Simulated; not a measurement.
# Ga2O3: monoclinic beta against corundum under pressure

Which form of Ga2O3 has the lower enthalpy, and does pressure change the order? Both are relaxed at the same set pressures.

Calculated with an electronic-structure code, PBEsol, PAW files of the set soft_1, cutoff 600 eV, Fermi–Dirac smearing 0.02 eV, k-mesh 9×9×5, no spin polarisation, no spin-orbit coupling.

The runs at 20 and 30 GPa are left out: their cell edges leave the smooth trend of the others, as when the structure changes.

The corundum cell takes smearing 0.02 eV and a 7×7×7 mesh.

Near zero pressure the monoclinic beta cell (C2/m, 10 atoms) is a = 6.3255 Å, b = 6.3255 Å, c = 5.8099 Å, α = 103.30°, β = 103.30°, γ = 27.88°; the corundum cell (R-3c, 10 atoms) is a = 5.3325 Å, b = 5.3325 Å, c = 5.3325 Å, α = 55.93°, β = 55.93°, γ = 55.93°.

| P (GPa) | V, monoclinic beta (Å³) | V, corundum (Å³) | ΔE (meV) | ΔH = ΔE + PΔV (meV) |
| --- | --- | --- | --- | --- |
| −4 | 54.134 | 49.484 | 32.1 | 148.2 |
| 0 | 52.798 | 48.549 | 37.2 | 37.2 |
| 10 | 50.005 | 46.563 | 12.8 | −202.0 |
| 15 | 48.724 | 45.715 | −21.4 | −303.1 |

Values are for a formula unit, differences are corundum less monoclinic beta, and 1 GPa Å³ = 6.2415 meV. **Question.** Give ΔH at 5 GPa, a row left out above, and the pressure at which the two forms cross, if they do.

Least squares with ΔH = h0 + h1 P + h2 P² gives h0 = 37.6 meV, h1 = −26.57 meV/GPa and h2 = 0.258 meV/GPa². Since dH/dP = V, the slope should equal ΔV: −4.250 Å³ × 6.2415 = −26.52 meV/GPa at 0 GPa. At 5 GPa the fit gives −88.8 meV. The run itself gives −88.6 meV, so the estimate misses by 0.2 meV; the fitted rows themselves lie up to 0.4 meV off the law.

ΔH passes through zero at 1.4 GPa, above which the corundum form is lower. This compares two forms alone, at zero temperature, without vibrations or barriers; other forms may lie lower.

Measured on compression: 19 GPa (lower bound; pmc:9667502). Values seen on compression lie above the equilibrium pressure where a barrier has to be overcome.

Wall times in the study that this comes from, which may hold more runs than are used here (PBEsol, Ga2O3, 10 atoms, cutoff 600 eV), on shared hosts:

| run | k-mesh | hardware | runs | wall time |
| --- | --- | --- | --- | --- |
| cell relaxation | 9×9×5 | 4 threads of Arm Neoverse V1 | 1 | 2.2 min |
| cell relaxation and bands | 9×9×5 | 4 threads of Arm Neoverse V1 | 3 | 63 s to 2.9 min each |
| cell relaxation and bands | 9×9×5 | 4 threads of Arm Neoverse V2 | 2 | 94 to 95 s each |
| cell relaxation | 7×7×7 | 4 threads of Intel Xeon 6975P-C (Granite Rapids) | 1 | 19 s |
| cell relaxation and bands | 7×7×7 | 4 threads of Intel Xeon 6975P-C (Granite Rapids) | 3 | 10 to 22 s each |
| cell relaxation and bands | 7×7×7 | 4 threads of Arm Neoverse V2 | 2 | 35 to 40 s each |
